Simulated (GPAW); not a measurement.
# Monolayer TaSeS: surface electronic structure, part 3 of 8

Aim: the bands that angle-resolved photoemission would see on monolayer TaSeS, and the vacuum level. Spin–orbit coupling is left out of the bands unless a step names it.

GPAW 26.7.0; DFT, PBEsol, PAW datasets of GPAW, plane waves, scalar-relativistic.

So far, work function, upper face (eV): step 3 (relaxation) 5.05.

**4. Layer-resolved bands, DOS and potential**

The main run: bands along the zone's path, the DOS and the planar potential.

File run.py:

```python
import json
import numpy as np
from ase import Atoms
from ase.parallel import paropen
from gpaw import GPAW, PW, FermiDirac, Mixer, MixerDif, setup_paths

setup_paths.insert(0, '.')
atoms = Atoms(['S', 'Ta', 'Se'],
              cell=[[3.433328, 0.0, 0.0], [-1.716664, 2.973349, 0.0], [0.0, 0.0, 18.210132]],
              scaled_positions=[[0.333333, 0.666667, 0.58621], [-0.0, 0.0, 0.505586], [0.666667, 0.333333, 0.413793]],
              pbc=(True, True, False),
              magmoms=[0.0, -0.6, 0.0])
params = dict(mode=PW(420),
              xc='PBEsol',
              kpts={'size': (12, 12, 1), 'gamma': True},
              occupations=FermiDirac(0.05),
              nbands=-8,
              maxiter=200,
              txt='gs.txt',
              mixer=MixerDif(0.05, 8, 80),
              poissonsolver={'dipolelayer': 'xy'})
atoms.calc = calc = GPAW(**params)
atoms.get_potential_energy()
ef = calc.get_fermi_level()
nk, ns = len(calc.get_ibz_k_points()), calc.get_number_of_spins()
out = dict(free=atoms.get_potential_energy(force_consistent=True), ef=ef, nel=calc.get_number_of_electrons(), cell=atoms.cell[:], frac=atoms.get_scaled_positions(wrap=False),
           eig=[[calc.get_eigenvalues(k, s) for k in range(nk)] for s in range(ns)], forces=atoms.get_forces(apply_constraint=False), moments=atoms.get_magnetic_moments())
out['v'] = calc.get_electrostatic_potential().mean(axis=(0, 1))
out['site_potential'] = calc.get_atomic_electrostatic_potentials()
dos = calc.dos(shift_fermi_level=False)
e = ef + np.arange(-30, 12, 0.05)
out['e'], out['dos'] = e - ef, dos.raw_dos(e, width=0.15)
kpts = [[0.333333, 0.333333, 0.0], [0.316667, 0.316667, 0.0], [0.3, 0.3, 0.0], [0.283333, 0.283333, 0.0], ..., [0.35, 0.3, 0.0]]  # list cut here
bands = calc.fixed_density(kpts=kpts, symmetry='off', txt='bands.txt', convergence={'bands': -2})
out['band_e'] = [[bands.get_eigenvalues(k, s) for k in range(len(kpts))] for s in range(ns)]
bands.write('bands.gpw', mode='all')
with paropen('out.json', 'w') as f:
    json.dump(out, f, default=lambda a: a.tolist())
```

Command:

```bash
$ gpaw-setup -f PBEsol S > setup.log
$ gpaw-setup -f PBEsol Ta > setup.log
$ gpaw-setup -f PBEsol Se > setup.log
$ OMP_NUM_THREADS=1 mpirun -n 4 gpaw python run.py > run.log
```

Numbers of over 12 decimals in the logs are rounded to 6 here.

What it wrote:

```text
__  _  _
 | _ |_)|_||  |
 |__||  | ||/\| - 26.7.0

units:  Angstrom and eV
cores:  4
OpenMP: True

Versions:

Paths:

Git-hashes:

OMP_NUM_THREADS: 1

Environment variables:
  GPAW_CPUPY:          False
  GPAW_DEBUG:          False
  GPAW_MPI_BACKEND:    cgpaw
  GPAW_MPI_OPTIONS:    None
  GPAW_NO_C_EXTENSION: False
  GPAW_NO_GPU_MPI:     False
  GPAW_TRACE:          False
  GPAW_USE_GPUS:       False

Input parameters:
  mode=PW(ecut=420.0),
  kpts=MonkhorstPack(size=(12, 12, 1), gamma=True),
  maxiter=200,
  mixer=Pulay(name='pulay', nmaxold=8, beta=0.05, weight=80, sigma=0.015, g_ss=None),
  nbands=-8,
  occupations=Occupations(name='fermi-dirac', width=0.05, fixmagmom=False),
  poissonsolver=PoissonSolver(dipolelayer='xy'),
  xc=XC(name='PBEsol')

Diagonalizing LCAO Hamiltonian
Converting LCAO to pw mode

         S

       Ta
            Se

Atoms  # Å, Bohr magnetons
|   | symbol |         x |        y |         z |    initial magnetic moments |
|---|--------|-----------|----------|-----------|-----------------------------|
| 0 |      S | -0.000002 | 1.982234 | 10.674961 | ( 0.0000,  0.0000,  0.0000) |
| 1 |     Ta |  0.000000 | 0.000000 |  9.206788 | ( 0.0000,  0.0000, -0.6000) |
| 2 |     Se |  1.716666 | 0.991115 |  7.535225 | ( 0.0000,  0.0000,  0.0000) |

Unit cell  # Å
| periodic |         x |        y |         z |   lengths |     angles |
|----------|-----------|----------|-----------|-----------|------------|
|      yes |  3.433328 | 0.000000 |  0.000000 |  3.433328 |  90.000000 |
|      yes | -1.716664 | 2.973349 |  0.000000 |  3.433328 |  90.000000 |
|       no |  0.000000 | 0.000000 | 18.210132 | 18.210132 | 120.000002 |

Number of symmetries: 1
Symmetry operations  # r_c * U_cc + t_c -> r_c
|   | kind |            matrix            |
|---|------|------------------------------|
| 0 |  E   |  1, 0, 0,  0, 1, 0,  0, 0, 1 |

BZ-sampling:
  Number of BZ points: 144
  Number of IBZ points: 74

  Monkhorst-Pack size: [12, 12, 1]
  Monkhorst-Pack shift: [0.041667, 0.041667, 0.0]

K-points  # in reciprocal-cell coordinates
|     |                                coordinates |     weight |
|-----|--------------------------------------------|------------|
|   0 | ( -0.00000000,  -0.00000000,   0.00000000) | 0.00694444 |
|   1 | ( -0.00000000,   0.08333333,   0.00000000) | 0.01388889 |
|   2 | ( -0.00000000,   0.16666667,   0.00000000) | 0.01388889 |
|   3 | ( -0.00000000,   0.25000000,   0.00000000) | 0.01388889 |
|   4 | ( -0.00000000,   0.33333333,   0.00000000) | 0.01388889 |
|   5 | ( -0.00000000,   0.41666667,   0.00000000) | 0.01388889 |
|   6 | ( -0.00000000,   0.50000000,   0.00000000) | 0.00694444 |
|   7 | (  0.08333333,  -0.41666667,   0.00000000) | 0.01388889 |
|   8 | (  0.08333333,  -0.33333333,   0.00000000) | 0.01388889 |
|   9 | (  0.08333333,  -0.25000000,   0.00000000) | 0.01388889 |
| ... |                                            |            |
|  73 | (  0.50000000,   0.50000000,   0.00000000) | 0.00694444 |

Plane wave coefficients: 3660
Cutoff: 420.0 eV

Spin-components: 2 (collinear spins)
Bands:           21
Projectors:      16
Spin-degeneracy: 1
Datatype:        complex128

  Storage: CPU
  Wave functions: 178_473_792 bytes (44_618_448 per core)
  Projectors: 118_982_528 bytes (29_745_632 per core)

Parallelization:
  kpt:    4
  domain: 1
  band:   1

Density:
  Valence electrons: 25.0
  Components: 2
  Grid points: [18 18 90]
  Charge: 0.0  # |e|

Potential:
  Grid points: [18 18 90]

species:
  S:
    name:    Sulfur
    Z:       16.0
    valence: 6
    core:    10
    charge:  0.0  # [|e|]
    compensation charges:
      type: gauss
      rc: 0.24  # [Å]
      lmax: 2
    cutoffs:
      filter: 1.77  # [Å]
      core: 1.66  # [Å]
    projectors
    | kind |    occ | energy [eV] | rcut [Å] |
    |------|--------|-------------|----------|
    |   3s |  2.000 |     -17.192 |    0.974 |
    |   3p |  4.000 |      -6.978 |    0.979 |
    |    s |        |      10.020 |    0.974 |
    |    p |        |      20.234 |    0.979 |
    |    d |        |       0.000 |    0.900 |

    Using partial waves for S as LCAO basis

  Ta:
    name:    Tantalum
    Z:       73.0
    valence: 13
    core:    60
    charge:  0.0  # [|e|]
    compensation charges:
      type: gauss
      rc: 0.42  # [Å]
      lmax: 2
    cutoffs:
      filter: 2.36  # [Å]
      core: 3.45  # [Å]
    projectors
    | kind |    occ | energy [eV] | rcut [Å] |
    |------|--------|-------------|----------|
    |   5s |  2.000 |     -72.818 |    1.365 |
    |   6s |  2.000 |      -5.457 |    1.365 |
    |   5p |  6.000 |     -39.444 |    1.349 |
    |   6p |  0.000 |      -1.369 |    1.349 |
    |   5d |  3.000 |      -3.632 |    1.307 |
    |    d |        |      23.579 |    1.307 |

    Using partial waves for Ta as LCAO basis

  Se:
    name:    Selenium
    Z:       34.0
    valence: 6
    core:    28
    charge:  0.0  # [|e|]
    compensation charges:
      type: gauss
      rc: 0.27  # [Å]
      lmax: 2
    cutoffs:
      filter: 1.77  # [Å]
      core: 2.67  # [Å]
    projectors
    | kind |    occ | energy [eV] | rcut [Å] |
    |------|--------|-------------|----------|
    |   4s |  2.000 |     -17.281 |    0.847 |
    |   4p |  4.000 |      -6.511 |    1.005 |
    |    s |        |       9.930 |    0.847 |
    |    p |        |      20.700 |    1.005 |
    |    d |        |       0.000 |    0.847 |

    Using partial waves for Se as LCAO basis

Reference energy: -500944.671244  # eV

eigensolver:
  PPCG
  Converge bands: occupied
  niter=2

density mixing:
  Pulay-Mixer
  Linear mixing parameters: 0.05
  Old densities: 8
  Fourier metric: weight=80, sigma=0.015

occupation numbers:
  Fermi-Dirac:
    width: 0.0500  # eV

<gpaw.new.pw.poisson.DipoleLayerPWPoissonSolver object at 0x41861c58f470>
xc functional:
  name: PBEsol with 2 nearest neighbor stencil

Initialization done in: 2.123 s

convergence criteria:
- Maximum [total energy] change in last 3 cyles: 0.0005 eV / valence electron
- Maximum integral of absolute [dens]ity change: 0.0001 electrons / valence electron
- Maximum integral of absolute [eigenst]ate change: 4e-08 eV^2 / valence electron
maximum number of iterations: 200

SCF iterations
|iter     |     time |      energy | eigst |  dens |  magmom |
|---------|----------|-------------|-------|-------|---------|
|iter:   1|       0s |  -21.923998 | +0.13 |       |  -0.5989|
|iter:   2|       6s |  -21.859645 | -1.36 | -1.06 |  -0.5781|
|iter:   3|      11s |  -21.591710 | -1.65 | -1.10 |  -0.4694|
|iter:   4|      17s |  -21.563880 | -2.65 | -1.30 |  -0.4358|
|iter:   5|      22s |  -21.537594 | -2.50 | -1.36 |  -0.3569|
|iter:   6|      27s |  -21.539207 | -2.89 | -1.51 |  -0.2747|
|iter:   7|      33s |  -21.571757 | -2.43 | -1.70 |  -0.1398|
|iter:   8|      38s |  -21.541744 | -2.59 | -1.77 |  -0.1331|
|iter:   9|      44s |  -21.541996 | -3.93 | -2.29 |  -0.1167|
|iter:  10|      49s |  -21.542642c| -4.47 | -2.37 |  -0.0797|
|iter:  11|      54s |  -21.542718c| -5.04 | -2.62 |  -0.0736|
|iter:  12|      60s |  -21.543144c| -4.97 | -2.68 |  -0.0425|
|iter:  13|      65s |  -21.543259c| -5.52 | -2.94 |  -0.0290|
|iter:  14|      71s |  -21.543327c| -5.69 | -3.06 |  -0.0173|
|iter:  15|      76s |  -21.543357c| -5.84 | -3.25 |  -0.0078|
|iter:  16|      81s |  -21.543365c| -6.37 | -3.55 |  -0.0035|
|iter:  17|      87s |  -21.543365c| -7.32 | -3.82 |  -0.0031|
|iter:  18|      92s |  -21.543366c| -7.61c| -3.89 |  -0.0026|
|iter:  19|      96s |  -21.543366c| -7.51c| -3.99 |  -0.0021|
|iter:  20|      98s |  -21.543366c| -7.77c| -4.07c|  -0.0020|

Converged in 20 steps
SCF loop duration: 102.929 s (5.146 s/step)
Energy contributions relative to reference atoms: (reference = -500944.671244)

Energy contributions:
  Kinetic:          18.362145
  Coulomb:         -20.350824
  Zero:             -0.268364
  External:          0.000000
  Xc:              -19.279482
  Entropy:          -0.013682
  Spinorbit:         0.000000
  ----------------------------
  Free energy:     -21.550207
  Extrapolated:    -21.543366

dipole moment: (-5.655304, -10.986613, -0.021049)  # |e|*Ang

Total magnetic moment: (0.000000, 0.000000, -0.002004)

Local magnetic moments
|        x |        y |         z |
|----------|----------|-----------|
| 0.000000 | 0.000000 |  0.000024 |  # S    0
| 0.000000 | 0.000000 | -0.001500 |  # Ta   1
| 0.000000 | 0.000000 |  0.000149 |  # Se   2

Fermi level: -0.635
Eigenvalues  # (at kpt = [-0.000, -0.000, 0.000])
| band index |      eig [eV] | occ [0-1] |      eig [eV] | occ [0-1] |
|------------|---------------|-----------|---------------|-----------|
|          0 |       -69.311 |     1.000 |       -69.312 |     1.000 |
|        ... |               |           |               |           |
|          4 |       -15.363 |     1.000 |       -15.363 |     1.000 |
|          5 |       -14.014 |     1.000 |       -14.014 |     1.000 |
|          6 |        -6.758 |     1.000 |        -6.758 |     1.000 |
|          7 |        -4.344 |     1.000 |        -4.344 |     1.000 |
|          8 |        -4.344 |     1.000 |        -4.344 |     1.000 |
|          9 |        -3.220 |     1.000 |        -3.220 |     1.000 |
|         10 |        -1.020 |     1.000 |        -1.019 |     1.000 |
|         11 |        -1.020 |     1.000 |        -1.019 |     1.000 |
|         12 |        -0.580 |     0.253 |        -0.582 |     0.259 |
|         13 |        -0.580 |     0.253 |        -0.582 |     0.259 |
|         14 |        -0.277 |     0.001 |        -0.279 |     0.001 |
|         15 |         3.359 |     0.000 |         3.359 |     0.000 |
|         16 |         3.383 |     0.000 |         3.383 |     0.000 |
|         17 |         3.383 |     0.000 |         3.383 |     0.000 |
|         18 |         4.075 |     0.000 |         4.075 |     0.000 |
|         19 |         4.301 |     0.000 |         4.301 |     0.000 |
|         20 |         4.686 |     0.000 |         4.686 |     0.000 |

No gap
No difference between direct/indirect transitions
vacuum-level: 4.231  # V
Workfunctions: 5.052, 4.679 eV (top, bottom)

Forces  # eV/Ang
|        x |        y |        z |
|----------|----------|----------|
|  0.00001 |  0.00000 | -0.00499 |  # S    0
| -0.00000 |  0.00000 |  0.00312 |  # Ta   1
| -0.00001 | -0.00000 |  0.00004 |  # Se   2

Force computation time: 0.254  # s

timing:  # [seconds]
  Total:  150.173  # ━━━━━━━━━━━━━━━━━━━━━━━━━━━━━━━━━━━━━━━━━━━━━━━━━━━━━━━━
  Init:     1.718  # ╸
  SCF:    102.929  # ━━━━━━━━━━━━━━━━━━━━━━━━━━━━━━━━━━━━━━╸
  Forces:   0.254  #

Max RSS: 336.859  # MiB
```

Wall time 2.5 min (4 MPI ranks of Arm Neoverse V1, shared host).

Numbers from this step:

* Fermi energy: -0.6346 eV
* site moments: 0, -0.002, 0 μB
* absolute magnetization: 0 μB
* work function, upper face: 5.052 eV
* DOS at the Fermi level: 1.687 states/eV/cell

A(k,E), total, spin up over k along the path and E. Zero: Fermi level.

Values in eV⁻¹, 12 rows by 16 columns, each cell a mean:
```
2.64 1.47 0.91 0.51 1.20 0.82 0.12 0.33 1.94 1.99 0.43 0.09 0.06 0.08 0.21 2.40
0.20 0.97 1.49 1.79 1.85 2.58 2.64 2.80 0.66 0.12 0.06 0.04 0.04 0.07 0.92 0.39
0.04 0.06 0.11 0.26 0.33 0.43 2.83 1.32 1.09 1.05 0.32 0.11 0.10 0.92 0.31 0.04
0.03 0.04 0.05 0.09 0.22 1.52 0.64 1.56 0.97 0.35 0.99 1.20 1.19 0.32 0.04 0.03
0.05 0.06 0.38 1.16 1.87 1.46 0.16 0.61 1.74 2.14 1.41 1.20 1.21 0.39 0.06 0.05
0.20 0.96 1.03 1.18 1.36 0.70 1.16 0.95 0.86 0.29 1.01 1.20 1.21 1.95 1.02 0.21
3.28 2.22 1.97 1.41 1.30 1.20 1.84 1.40 1.34 1.74 1.19 1.20 1.10 1.00 2.18 3.27
0.39 1.62 1.60 1.23 0.77 1.23 0.62 1.04 1.01 0.84 1.33 1.38 1.53 1.71 1.70 0.41
2.51 1.33 1.78 2.25 1.12 0.12 0.07 0.08 0.42 1.65 1.37 1.18 1.15 1.18 1.24 2.44
1.05 1.22 0.71 0.19 0.88 1.10 0.94 1.03 1.12 0.67 1.06 0.49 0.11 0.14 0.83 1.07
0.06 0.07 0.05 0.04 0.05 0.12 0.29 0.19 0.06 0.04 0.07 0.79 1.12 1.11 0.48 0.06
0.02 0.02 0.02 0.02 0.02 0.02 0.03 0.02 0.02 0.02 0.02 0.04 0.07 0.06 0.03 0.02
```
Columns: k along the path (Å⁻¹) from 0 to 2.89; rows upwards: E (eV) from -7.7 to 1.61.

A(k,E), total, spin dn over k along the path and E. Zero: Fermi level.

Ten even steps from '0' (0.02 eV⁻¹) to '9' (4.69 eV⁻¹), each cell a mean:
```
831000003100000047510000000038
355443222430002641000000000023
002432222354246100000000000210
000013344448984200000000002100
000000000002620133000000021000
000000000015362001332100210000
000000000142014300012333100000
000000013320002243211222000000
000002333520001444532222200000
000132133333333310132000220000
003311313000100020002344465300
652133330000000022110000003256
677753123346764335334444444776
002441220141013201323444445300
023113213300000231241011110220
553345641000000003333333333356
642243233000000023420000000026
023200001331112320013000000230
000000000012321000001310023200
000000000000000000000023320000
000000000000000000000000000000
000000000000000000000000000000
```
Columns: k along the path (Å⁻¹) from 0 to 2.89; rows upwards: E (eV) from -7.7 to 1.61.

A(k,E), top over k along the path and E. Zero: Fermi level.

Values in eV⁻¹, 12 rows by 16 columns, each cell a mean:
```
0.78 0.54 0.40 0.22 0.50 0.38 0.06 0.16 0.84 0.74 0.13 0.02 0.01 0.02 0.05 0.68
0.06 0.33 0.54 0.75 0.85 1.16 1.16 1.23 0.29 0.05 0.02 0.02 0.01 0.03 0.39 0.13
0.02 0.02 0.04 0.11 0.15 0.20 1.33 0.62 0.52 0.54 0.17 0.06 0.06 0.48 0.15 0.02
0.02 0.02 0.03 0.05 0.10 0.68 0.33 0.76 0.40 0.17 0.53 0.67 0.68 0.17 0.02 0.02
0.03 0.04 0.24 0.66 0.82 0.72 0.08 0.31 0.80 0.98 0.60 0.55 0.59 0.19 0.03 0.03
0.12 0.59 0.61 0.36 0.72 0.41 0.59 0.51 0.51 0.16 0.58 0.60 0.56 0.95 0.55 0.12
2.05 1.26 1.13 1.16 0.87 0.74 1.06 0.83 0.86 1.15 0.93 0.91 0.83 0.72 1.27 2.04
0.23 1.10 1.02 0.59 0.48 0.73 0.36 0.61 0.63 0.43 0.75 0.96 1.10 1.21 1.17 0.24
1.50 0.74 0.95 1.44 0.70 0.07 0.04 0.05 0.26 1.08 0.79 0.68 0.74 0.77 0.82 1.48
0.74 0.85 0.55 0.11 0.47 0.60 0.53 0.57 0.61 0.36 0.67 0.30 0.06 0.08 0.51 0.73
0.04 0.04 0.03 0.02 0.03 0.06 0.16 0.11 0.04 0.02 0.04 0.47 0.64 0.64 0.29 0.04
0.02 0.02 0.01 0.01 0.01 0.01 0.01 0.01 0.01 0.01 0.01 0.02 0.04 0.03 0.02 0.02
```
Columns: k along the path (Å⁻¹) from 0 to 2.89; rows upwards: E (eV) from -7.7 to 1.61.

A(k,E), middle over k along the path and E. Zero: Fermi level.

Values in eV⁻¹, 12 rows by 16 columns, each cell a mean:
```
2.41 1.11 0.63 0.34 0.74 0.44 0.06 0.16 1.14 1.41 0.37 0.10 0.08 0.09 0.20 2.26
0.18 0.77 1.08 1.23 1.15 1.46 1.49 1.56 0.38 0.07 0.04 0.03 0.03 0.05 0.64 0.34
0.03 0.04 0.07 0.18 0.20 0.22 1.07 0.55 0.64 0.63 0.19 0.06 0.05 0.47 0.19 0.03
0.02 0.02 0.02 0.03 0.07 0.44 0.16 0.41 0.33 0.17 0.55 0.60 0.56 0.15 0.02 0.02
0.02 0.02 0.08 0.20 0.44 0.34 0.05 0.14 0.38 0.52 0.37 0.25 0.21 0.09 0.02 0.02
0.06 0.24 0.23 0.35 0.36 0.17 0.27 0.23 0.20 0.07 0.22 0.37 0.44 0.55 0.32 0.07
1.12 0.80 0.50 0.36 0.48 0.66 1.12 0.83 0.62 0.57 0.36 0.34 0.31 0.28 0.64 1.11
0.12 0.44 0.68 0.39 0.35 0.69 0.38 0.60 0.54 0.25 0.56 0.63 0.70 0.75 0.62 0.13
0.67 0.50 0.75 1.24 0.65 0.07 0.04 0.05 0.24 0.93 0.51 0.30 0.21 0.22 0.28 0.63
0.21 0.27 0.20 0.10 0.63 0.81 0.70 0.76 0.82 0.45 0.52 0.18 0.03 0.04 0.22 0.23
0.02 0.02 0.02 0.02 0.03 0.08 0.21 0.14 0.04 0.02 0.03 0.29 0.39 0.36 0.14 0.02
0.01 0.01 0.01 0.01 0.01 0.01 0.02 0.02 0.01 0.01 0.01 0.01 0.03 0.02 0.01 0.01
```
Columns: k along the path (Å⁻¹) from 0 to 2.89; rows upwards: E (eV) from -7.7 to 1.61.

A(k,E), bottom over k along the path and E. Zero: Fermi level.

Values in eV⁻¹, 12 rows by 16 columns, each cell a mean:
```
0.85 0.64 0.42 0.24 0.56 0.37 0.05 0.15 0.91 0.92 0.17 0.02 0.01 0.02 0.06 0.74
0.05 0.32 0.57 0.70 0.72 1.00 0.87 1.05 0.27 0.05 0.02 0.02 0.01 0.03 0.35 0.12
0.02 0.02 0.04 0.09 0.10 0.18 1.68 0.70 0.32 0.29 0.10 0.04 0.04 0.39 0.13 0.02
0.02 0.02 0.03 0.06 0.15 1.05 0.45 1.11 0.66 0.18 0.31 0.38 0.40 0.14 0.02 0.02
0.03 0.04 0.28 0.92 1.42 1.04 0.10 0.42 1.33 1.67 1.14 1.02 1.03 0.30 0.04 0.03
0.14 0.73 0.80 0.95 0.87 0.43 0.79 0.62 0.53 0.20 0.78 0.91 0.90 1.47 0.75 0.14
2.11 1.41 1.20 0.48 0.45 0.25 0.38 0.29 0.37 0.68 0.32 0.38 0.36 0.44 1.46 2.11
0.24 0.85 0.74 0.78 0.25 0.31 0.14 0.25 0.27 0.53 0.72 0.57 0.59 0.68 0.78 0.25
1.36 0.70 0.95 0.84 0.36 0.04 0.02 0.03 0.13 0.56 0.79 0.84 0.86 0.81 0.69 1.33
0.53 0.60 0.28 0.08 0.39 0.47 0.40 0.44 0.49 0.29 0.41 0.23 0.06 0.08 0.43 0.54
0.03 0.03 0.02 0.02 0.02 0.05 0.12 0.08 0.03 0.02 0.03 0.37 0.56 0.56 0.25 0.03
0.01 0.01 0.01 0.01 0.01 0.01 0.01 0.01 0.01 0.01 0.01 0.02 0.04 0.03 0.02 0.01
```
Columns: k along the path (Å⁻¹) from 0 to 2.89; rows upwards: E (eV) from -7.7 to 1.61.

(Continued in part 4 of 8.)

[Logs are printed without paths, hosts, clocks, repeated set-up lines and the standing remarks that a program may print on its own settings, such as how far it seeks lower states.]

[Hosts, paths, dates, database ids (printed as entryN), source tags and the programs' standing remarks are cut or masked in the printed files.]

[Maps of the electrostatic potential energy from the unnamed code leave out the sawtooth potential of an applied field or a dipole correction, so their vacuum need not be flat; work functions include it.]
